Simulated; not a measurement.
# Bands by layer and vacuum level of the (100) face of CsCl-type YCu (slab Y3Cu4), part 2 of 2

Aim: the bands that angle-resolved photoemission would see on the (100) face of CsCl-type YCu (slab Y3Cu4), and the vacuum level.

DFT, PBEsol, plane-wave PAW, default files, scalar-relativistic.

So far. Step 2 (The crystal that the slab is cut from): At -2.2 GPa the cell is away from the equilibrium volume of this level: left free, it would shrink.

**4. Bands by layer (continued)**

A(k,E), total over k along the path and E. Zero: Fermi level.

Ten even steps from '_' (0.0 eV⁻¹) to '@' (19.5 eV⁻¹), each cell a mean:
```
..........::::..............__........____________..........
__________....::::..............__..........____..__________
....______....________________..........::::::::..______....
::................______________..........................::
::::..______..::::::::::::::::::::::::::::::::..____....::::
____......::::..................::..__________..........____
____....::::..____________________....__________......______
........____________________________________________........
......________________________________....__................
..........____________________________..::::::::::::........
------::::............................::::------::::--------
##%%%%@@@@@@%%####%%%%%%%%%%%%%%%%%%%%####********####%%####
******##%%@@@@@@%%####********################%%%%%%####****
::::::::::....::::::------------::::--------------::::::::::
..............____..__________....__............______......
__________________________________....______________________
____________________________________________________________
____________________________________________________________
____________________________________________________________
____________________________________________________________
____________________________________________________________
____________________________________________________________
```
Columns: k along the path (Å⁻¹) from 0 to 3.10; rows upwards: E (eV) from -7.7 to 2.76.

A(k,E), top over k along the path and E. Zero: Fermi level.

Ten even steps from '0' (0.01 eV⁻¹) to '9' (6.80 eV⁻¹), each cell a mean:
```
111011111111110011111100000111
000000111100001000011100100000
000000000000000010112221100000
111122221000000001111000000011
221000011222122212211110001122
001111111100101111000001112100
000111000000000000100001111000
110000000000000000000000000011
000000000000110000001001000000
111000000000000000012222211111
333221111111111111122222122233
777899887777777788876666677777
333334555444444443444455544333
111111011111111111222221111111
000000000000000000000000000000
000000000000000000000000000000
000000000000000000000000000000
000000000000000000000000000000
000000000000000000000000000000
000000000000000000000000000000
000000000000000000000000000000
000000000000000000000000000000
```
Columns: k along the path (Å⁻¹) from 0 to 3.10; rows upwards: E (eV) from -7.7 to 2.76.

A(k,E), middle over k along the path and E. Zero: Fermi level.

Values in eV⁻¹, 12 rows by 16 columns, each cell a mean:
```
0.6 0.8 1.2 1.7 1.5 1.2 1.1 1.1 1.2 1.2 0.7 0.4 0.4 0.6 0.6 0.6
1.2 0.8 0.7 0.8 0.7 0.7 0.6 0.7 0.9 1.0 1.1 1.3 1.1 1.1 0.9 1.2
0.8 0.5 0.5 1.6 2.1 1.8 1.7 1.8 1.8 1.4 1.6 1.8 1.6 0.5 0.6 0.8
0.8 1.3 2.1 1.2 0.5 0.5 0.6 0.5 0.6 1.2 0.6 0.5 0.6 0.8 0.7 0.8
1.6 1.3 0.4 0.2 0.3 0.3 0.3 0.3 0.3 0.4 0.8 0.5 0.7 1.4 1.7 1.6
2.3 1.9 1.0 0.8 0.8 0.8 0.8 0.8 0.8 1.0 1.6 2.5 2.6 2.4 2.2 2.3
6.7 7.3 8.2 8.0 7.2 6.8 6.7 6.7 7.0 7.2 6.9 6.3 6.0 6.3 6.8 6.7
2.4 2.5 2.4 2.2 2.8 3.1 3.1 3.1 3.0 2.6 3.0 3.4 3.6 3.2 2.6 2.4
0.3 0.2 0.4 0.8 0.5 0.5 0.5 0.5 0.4 0.9 0.7 0.4 0.3 0.2 0.2 0.3
0.1 0.1 0.1 0.2 0.7 0.5 0.3 0.4 0.7 0.3 0.1 0.1 0.1 0.1 0.1 0.1
0.0 0.0 0.0 0.0 0.1 0.5 0.6 0.6 0.2 0.0 0.0 0.0 0.0 0.0 0.0 0.0
0.0 0.0 0.0 0.0 0.0 0.0 0.1 0.0 0.0 0.0 0.0 0.0 0.0 0.0 0.0 0.0
```
Columns: k along the path (Å⁻¹) from 0 to 3.10; rows upwards: E (eV) from -7.7 to 2.76.

Peaks of A(k,E) at the labelled points: for each region the eleven nearest the zero at most, each over 6 % of that point's highest, and the highest may be left out; weight and spread sum the levels within three half widths or 0.3 eV, so near peaks share levels. Peaks of the spectral function, the first 40 of 92 rows:

```csv
point,weight on,E (eV),A (1/eV),weight near the peak,rms spread of levels (eV)
M,total,-2.62,13.31,10,0.166
M,total,-2.5,13.86,5,0.073
M,total,-2.1,8.751,3,0.071
M,total,-1.44,7.028,2,0
M,total,-0.64,6.712,2,0
M,total,0.64,6.923,2,0
M,total,1.08,7.386,3,0.103
M,total,1.28,4.728,3,0.103
M,total,1.74,3.615,1,0
M,total,2.64,4.751,2,0.062
M,total,2.7,4.742,2,0.062
M,top,-4.16,0.821,0.208,0
M,top,-3.72,1.466,0.416,0.053
M,top,-2.86,8.419,3.181,0.074
M,top,-2.48,4.575,1.212,0.012
M,top,-2.08,2.423,0.799,0.067
M,top,-1.44,1.019,0.261,0
M,top,-0.64,1.678,0.5,0
M,top,0.64,2.836,0.84,0
M,top,1.08,2.458,0.809,0.074
M,top,1.74,0.892,0.244,0
M,top,2.72,1.72,0.699,0.061
M,middle,-3.54,4.375,1.879,0.142
M,middle,-3.18,13.11,4.681,0.068
M,middle,-2.62,7.827,2.912,0.095
M,middle,-2.1,3.751,1.353,0.075
M,middle,-1.44,4.497,1.328,0
M,middle,-0.64,2.839,0.842,0
M,middle,0.64,1.188,0.307,0
M,middle,1.08,2.281,1.287,0.108
M,middle,1.28,2.789,1.287,0.108
M,middle,1.74,1.631,0.455,0
M,middle,2.62,1.28,0.464,0.056
Γ,total,-3.2,12.61,10,0.187
Γ,total,-2.94,23.02,15,0.185
Γ,total,-2.68,21.61,12,0.13
Γ,total,-2.02,4.1,1,0
Γ,total,-1.22,3.52,1,0
Γ,total,-0.24,3.632,1,0
Γ,total,0.36,8.307,4,0.084
```

The DOS has structure finer than the step of the table below, so its rows give means over 1 eV, whole bins alone (the curve runs from -24.8 to 2.52 eV). Peaks (eV: height): total -22.5: 32.8, -2.9: 45.9, 0.5: 9.60; Cu 3d -2.8: 43.5; Y 4d -3.3: 2.54, 0.5: 7.19, 1.7: 5.08; Cu 4s -22.8: 0.277, -4.1: 1.40, -3.7: 1.41, -2.0: 1.86; Y 5s -5.4: 0.526, -4.2: 0.685, -0.1: 0.869, 2.1: 0.419.

* holds the states left over by the projection beside any projected weight of its own, shared among the starred shells. Table of DOS by E, zero at the Fermi level; means over each step; 7 of 8 lines; values in states/eV/cell:

```csv
E (eV),total,Cu 3d,Y 4d,Cu 4s,Y 5s,Y 5p*,Cu 4p*
-24,0,0,0,0,0,0,0
-23,11.2,0.0258,0.0732,0.0962,0.0349,0,3.2e-4
-22,6.75,0.0135,0.0271,0.0130,0.0123,0,1.2e-4
-21,0,0,0,0,0,0,0
-20,0,0,0,0,0,0,0
-19,0,0,0,0,0,0,0
-18,0,0,0,0,0,0,0
-17,0,0,0,0,0,0,0
-16,0,0,0,0,0,0,0
-15,0,0,0,0,0,0,0
-14,0,0,0,0,0,0,0
-13,0,0,0,0,0,0,0
-12,0,0,0,0,0,0,0
-11,0,0,0,0,0,0,0
-10,0,0,0,0,0,0,0
-9,0,0,0,0,0,0,0
-8,0,0,0,0,0,0,0
-7,0.00436,0,1.8e-5,0.00177,0.00253,2.9e-5,1.2e-5
-6,0.435,0.00161,0.00677,0.181,0.237,0.00716,0.00153
-5,1.09,0.0387,0.0749,0.460,0.479,0.0304,0.00506
-4,5.57,2.62,1.15,1.14,0.561,0.0764,0.0191
-3,35.3,32.4,1.74,0.708,0.329,0.127,0.0593
-2,5.73,3.22,1.16,1.05,0.195,0.0620,0.0452
-1,2.47,0.324,1.37,0.258,0.333,0.0889,0.0989
0,5.73,0.512,3.80,0.253,0.501,0.293,0.366
1,5.64,0.329,3.98,0.204,0.0568,0.468,0.603
2,5.28,0.156,4.15,0.237,0.317,0.187,0.240
```

Simulated valence spectra by photon energy, shown to 13 eV, since a deeper line would dwarf them at some energies; the 100 % can be that line's tail at the edge; this run's widths, added to any smearing of the DOS itself: Gaussian 0.2 eV, Lorentzian 0.1 eV plus 0.05 an eV of depth. Intensity against binding energy, zero at the Fermi level; values in % of the maximum within 13 eV:

```csv
binding energy (eV),21.2 eV,40.8 eV,1486.7 eV,5950 eV
-1.0,0.713,0.340,0.417,0.859
-0.5,1.46,0.508,0.627,1.29
0.0,22.0,3.07,4.30,10.9
0.5,26.5,3.85,5.39,12.9
1.0,16.9,3.35,4.49,11.2
1.5,16.5,5.09,6.32,13.7
2.0,26.7,14.1,15.9,30.0
2.5,53.8,54.7,51.6,57.4
3.0,98.6,90.6,97.1,98.0
3.5,53.3,33.6,42.2,53.8
4.0,20.3,8.50,11.8,26.9
4.5,6.71,2.90,4.42,15.5
5.0,2.72,1.39,2.29,10.1
5.5,1.49,0.845,1.54,8.07
6.0,0.863,0.559,0.998,5.07
6.5,0.567,0.399,0.637,2.61
7.0,0.411,0.304,0.451,1.48
7.5,0.318,0.246,0.373,1.23
8.0,0.254,0.206,0.327,1.14
8.5,0.209,0.177,0.298,1.11
9.0,0.175,0.156,0.279,1.12
9.5,0.148,0.141,0.269,1.15
10.0,0.128,0.130,0.264,1.19
10.5,0.111,0.122,0.264,1.25
11.0,0.0975,0.116,0.268,1.33
11.5,-,0.113,0.277,1.43
12.0,-,0.111,0.289,1.54
12.5,-,0.112,0.306,1.68
```

Maxima picked by a test of local sharpness, so broad peaks and shoulders can be missing; peaks within 0.45 eV of a curve's cut are left out. Valence peaks, by row:

```csv
photon energy (eV),binding energy (eV),height (% of the maximum within 13 eV),main shell,its share (%)
21.2,2.95,100,Cu 3d,80.57
21.2,0.15,34.24,Y 4d,95.01
40.8,22.55,15.53,Y 4p,99.27
40.8,2.85,100,Cu 3d,98.46
40.8,0.2,4.581,Y 4d,58.86
1487,22.55,61.58,Y 4p,99.67
1487,2.9,100,Cu 3d,96.9
1487,0.2,6.482,Y 4d,58.83
5950,22.55,391.4,Y 4p,99.77
5950,2.9,100,Cu 3d,86.64
5950,0.15,16.36,Y 4d,36.66
```

From the Fermi level. Planar mean, electrostatic potential against z:

z (Å), planar mean, electrostatic potential (eV) and a bar from the least value:
```
      0.0        4.4 ##############################
      0.5        4.4 ##############################
      1.0        4.4 ##############################
      1.5        4.4 ##############################
      2.0        4.4 ##############################
      2.5        4.4 ##############################
      3.0        4.4 ##############################
      3.5        4.4 ##############################
      4.0        4.4 ##############################
      4.5        4.4 ##############################
      5.0        4.3 ##############################
      5.5        4.1 ##############################
      6.0        3.5 ############################
      6.5        0.9 ########################
      7.0       -5.8 ###########
      7.5       -7.9 ########
      8.0       -7.1 #########
      8.5      -11.6 #
      9.0      -11.2 ##
      9.5       -4.8 #############
     10.0       -5.2 ############
     10.5       -7.3 #########
     11.0       -4.6 ##############
     11.5       -5.8 ###########
     12.0      -11.7 #
     12.5      -10.7 ##
     13.0       -4.3 ##############
     13.5       -5.6 ############
     14.0       -7.2 #########
     14.5       -4.2 ##############
     15.0       -6.5 ##########
     15.5      -12.0 
     16.0      -10.6 ###
     16.5       -6.9 #########
     17.0       -7.9 ########
     17.5       -4.3 ##############
     18.0        2.0 ##########################
     18.5        3.7 #############################
     19.0        4.2 ##############################
     19.5        4.3 ##############################
     20.0        4.4 ##############################
     20.5        4.4 ##############################
     21.0        4.4 ##############################
     21.5        4.4 ##############################
     22.0        4.4 ##############################
     22.5        4.4 ##############################
     23.0        4.4 ##############################
     23.5        4.4 ##############################
     24.0        4.4 ##############################
```

Shapes are the site's partial DOS without matrix elements, which overweights lines from ligand s bands. Intensity against emission energy less the core level's binding energy, zero at the Fermi level; read off at these points; values in % of the unpolarised maximum:

```csv
emission energy less the core level's binding energy (eV),Cu L-alpha,Y L-beta2
-24.0,0.0665,1.34
-23.0,0.107,2.24
-22.0,0.105,2.10
-21.0,0.0802,1.30
-20.0,0.0785,0.920
-19.0,0.0844,0.796
-18.0,0.0941,0.779
-17.0,0.107,0.818
-16.0,0.123,0.896
-15.0,0.144,1.01
-14.0,0.171,1.17
-13.0,0.207,1.39
-12.0,0.255,1.68
-11.0,0.323,2.09
-10.0,0.422,2.69
-9.0,0.575,3.62
-8.0,0.830,5.15
-7.0,1.31,8.04
-6.0,2.37,14.5
-5.0,5.74,32.1
-4.0,25.9,73.2
-3.0,99.1,97.1
-2.0,30.9,91.7
-1.0,7.38,97.6
-0.7,5.76,99.9
0.0,3.43,80.3
1.0,1.46,29.4
```

Sums over each group's atoms; left-over states aren't shared out by site. Site centres, by row:

```csv
group,element,shell,occupied states,centre of occupied part (eV),centre up to the window's top (eV)
layer 1,Cu,4s,1.071,-3.185,-2.527
layer 1,Cu,3d,9.734,-2.82,-2.746
layer 2,Y,5s,0.8179,-3.634,-2.52
layer 2,Y,4p,5.898,-22.55,-22.55
layer 2,Y,4d,2.372,-2.305,-0.116
layer 3,Cu,4s,0.951,-4.245,-3.656
layer 3,Cu,3d,9.691,-3.065,-2.985
middle,Y,5s,0.8401,-3.539,-2.695
middle,Y,4p,5.902,-22.62,-22.62
middle,Y,4d,2.316,-2.334,-0.1338
other layers,Cu,4s,2.022,-3.684,-3.043
other layers,Cu,3d,19.42,-2.942,-2.865
other layers,Y,5s,0.8179,-3.634,-2.52
other layers,Y,4p,5.898,-22.55,-22.55
other layers,Y,4d,2.372,-2.305,-0.116
```

Recipe: projected DOS times atomic cross section and asymmetry factor (unpolarised light, 54.7° from the beam), occupied states only, Fermi edge at 77 K, a Lorentzian width of 0.1 eV growing by 0.05 eV per eV of binding energy, and a resolution of 0.2 eV. Each atom is damped by exp[−depth/(λ cos θ)], θ = 45° from the normal, λ from the universal curve. Curves are cut 10 eV under the photon energy, above any shell that the free atom's threshold puts out of reach, or at the lower edge of the window: 11.2 eV at 21.2 eV, 24.8 eV at 40.8 eV, 24.8 eV at 1486.7 eV and 24.8 eV at 5950 eV. A star in tables and legends marks shells that hold the states left over by the projection (0.9 % of the filled ones), a stand-in for orbitals that the files don't project on. Matrix elements of the solid and inelastic losses aren't modelled, nor non-dipole terms, which matter above 3 keV.

How the area divides among the shells (%):

```csv
shell,21.2 eV,40.8 eV,1486.7 eV,5950 eV
Cu 4s,0.2,0.3,1.6,4.3
Cu 3d,52.3,73.2,43.9,10.1
Y 5s,0.1,0.1,0.7,2.2
Y 4p,0.0,21.6,49.7,81.6
Y 4d,47.3,4.8,4.0,1.6
```

Cross sections used, in Mb an electron:

```csv
shell,21.2 eV,40.8 eV,1486.7 eV,5950 eV
Cu 4s,0.027,0.035,2.8e-4,1.5e-5
Cu 3d,0.80,1.00,8.0e-4,3.7e-6
Y 5s,0.034,0.035,2.0e-4,1.3e-5
Y 4p,-,0.84,0.0021,6.8e-5
Y 4d,4.2,0.46,4.0e-4,3.3e-6
```

Regions along c: top from 14.8 to 21.1 Å, middle from 9.9 to 14.5 Å.

States with weight above 0.08 nearest the zero at M of the zone, within the window kept, -6.4 to 2.8 eV (levels that the program groups as degenerate share a row):

```csv
E (eV),"weight, total","weight, top","weight, middle"
-2.47,1.00,0.50,0.00
-2.11,1.00,0.20,0.58
-2.08,1.00,0.36,0.27
-1.95,1.00,0.24,0.50
-1.45,2.00,0.26,1.33
-0.64,2.00,0.50,0.84
0.64,2.00,0.84,0.31
1.07,2.00,0.70,0.55
1.29,1.00,0.10,0.74
1.75,1.00,0.24,0.46
```

States with weight above 0.08 nearest the zero at Γ of the zone, within the window kept, -6.4 to 2.8 eV (levels that the program groups as degenerate share a row):

```csv
E (eV),"weight, total","weight, top","weight, middle"
-2.66,2.00,0.98,0.04
-2.65,2.00,0.98,0.05
-2.02,1.00,0.29,0.38
-1.21,1.00,0.40,0.16
-0.24,1.00,0.34,0.29
0.33,1.00,0.15,0.66
0.35,1.00,0.04,0.92
0.50,1.00,0.45,0.07
0.51,1.00,0.42,0.14
1.97,2.00,0.33,1.23
```

States with weight above 0.08 nearest the zero at X of the zone, within the window kept, -6.4 to 2.8 eV (levels that the program groups as degenerate share a row):

```csv
E (eV),"weight, total","weight, top","weight, middle"
-1.69,1.00,0.47,0.06
-1.62,1.00,0.43,0.14
-1.58,1.00,0.31,0.35
-0.35,1.00,0.34,0.32
0.60,1.00,0.12,0.74
0.72,1.00,0.23,0.50
0.88,1.00,0.21,0.50
1.41,1.00,0.21,0.52
1.47,1.00,0.45,0.07
1.73,1.00,0.37,0.24
```

The largest force component on a free atom is 0.007 eV/Å, so the atoms are at rest for these settings too. At the Fermi level the DOS is 6.23 states/eV a cell, and on the broadened curves Y 4d holds 61 % of the total there.

**5. Summary of results**

```json
{"work function": "4.37 eV", "states held at the top": "-1.69 eV at X (47 % on each face); -2.47 eV at M (50 % on each face); -2.47 eV at M (50 % on each face); -2.65 eV at Γ (49 % on each face)", "Cu 3d centre of the filled part above −10 eV, from the plotted curve, layer 1": "-2.80 eV", "Cu 3d centre of the filled part above −10 eV, from the plotted curve, layer 3": "-3.04 eV", "Y 4d centre of the filled part above −10 eV, from the plotted curve, middle": "-2.02 eV"}
```

The Fermi level of the (100) face of CsCl-type YCu (slab Y3Cu4) lies 4.37 eV below the vacuum. 9 levels of weight over 0.3 between −3.0 and 2.8 eV at the labelled points keep to the outer layers (over 36 % in the top region, under 6 % in the middle), as surface states do (in so thin a slab a quantum-well level with a node in the middle can look the same); of these the nearest to the zero is at -1.69 eV (X). At 21.2 eV the valence spectrum has its highest listed peaks within 10.8 eV at 0.1 eV (Y 4d) and 3.0 eV (Cu 3d). At 1486.7 eV the valence spectrum has its highest listed peak within 13 eV at 2.9 eV (Cu 3d). The shell named is the one with most of the intensity, cross sections included, not always the one with most states there. The structure comes from a computed Materials Project entry, not from a measurement. Small or evenly spaced maxima in the DOS and spectra can be ripples of the k-mesh or the slab's few quantum-well levels. The slab's own atoms span 9.8 Å, so bulk bands appear as a few quantum-well levels, and states of the two faces can mix.

Run times and hardware (PBEsol, cutoff 420 eV), all on 2 threads of Arm Neoverse V1, shared host:

| run | formula | atoms | k-mesh | wall time |
| --- | --- | --- | --- | --- |
| SCF | YCu | 2 | 8×8×8 | 0.85 s |
| relaxation of atoms | Y3Cu4 | 7 | 10×10×1 | 43 s |
| SCF, states at listed k-points, fields at the nuclei and DOS | Y3Cu4 | 7 | 12×12×1 | 42 s |

[Logs are printed without paths, hosts, clocks, repeated set-up lines and the standing remarks that a program may print on its own settings, such as how far it seeks lower states.]

[Hosts, paths, dates, database ids (printed as entryN), source tags and the programs' standing remarks are cut or masked in the printed files.]

[Maps of the electrostatic potential energy from the program leave out the sawtooth potential of an applied field or a dipole correction, so their vacuum need not be flat; work functions include it.]
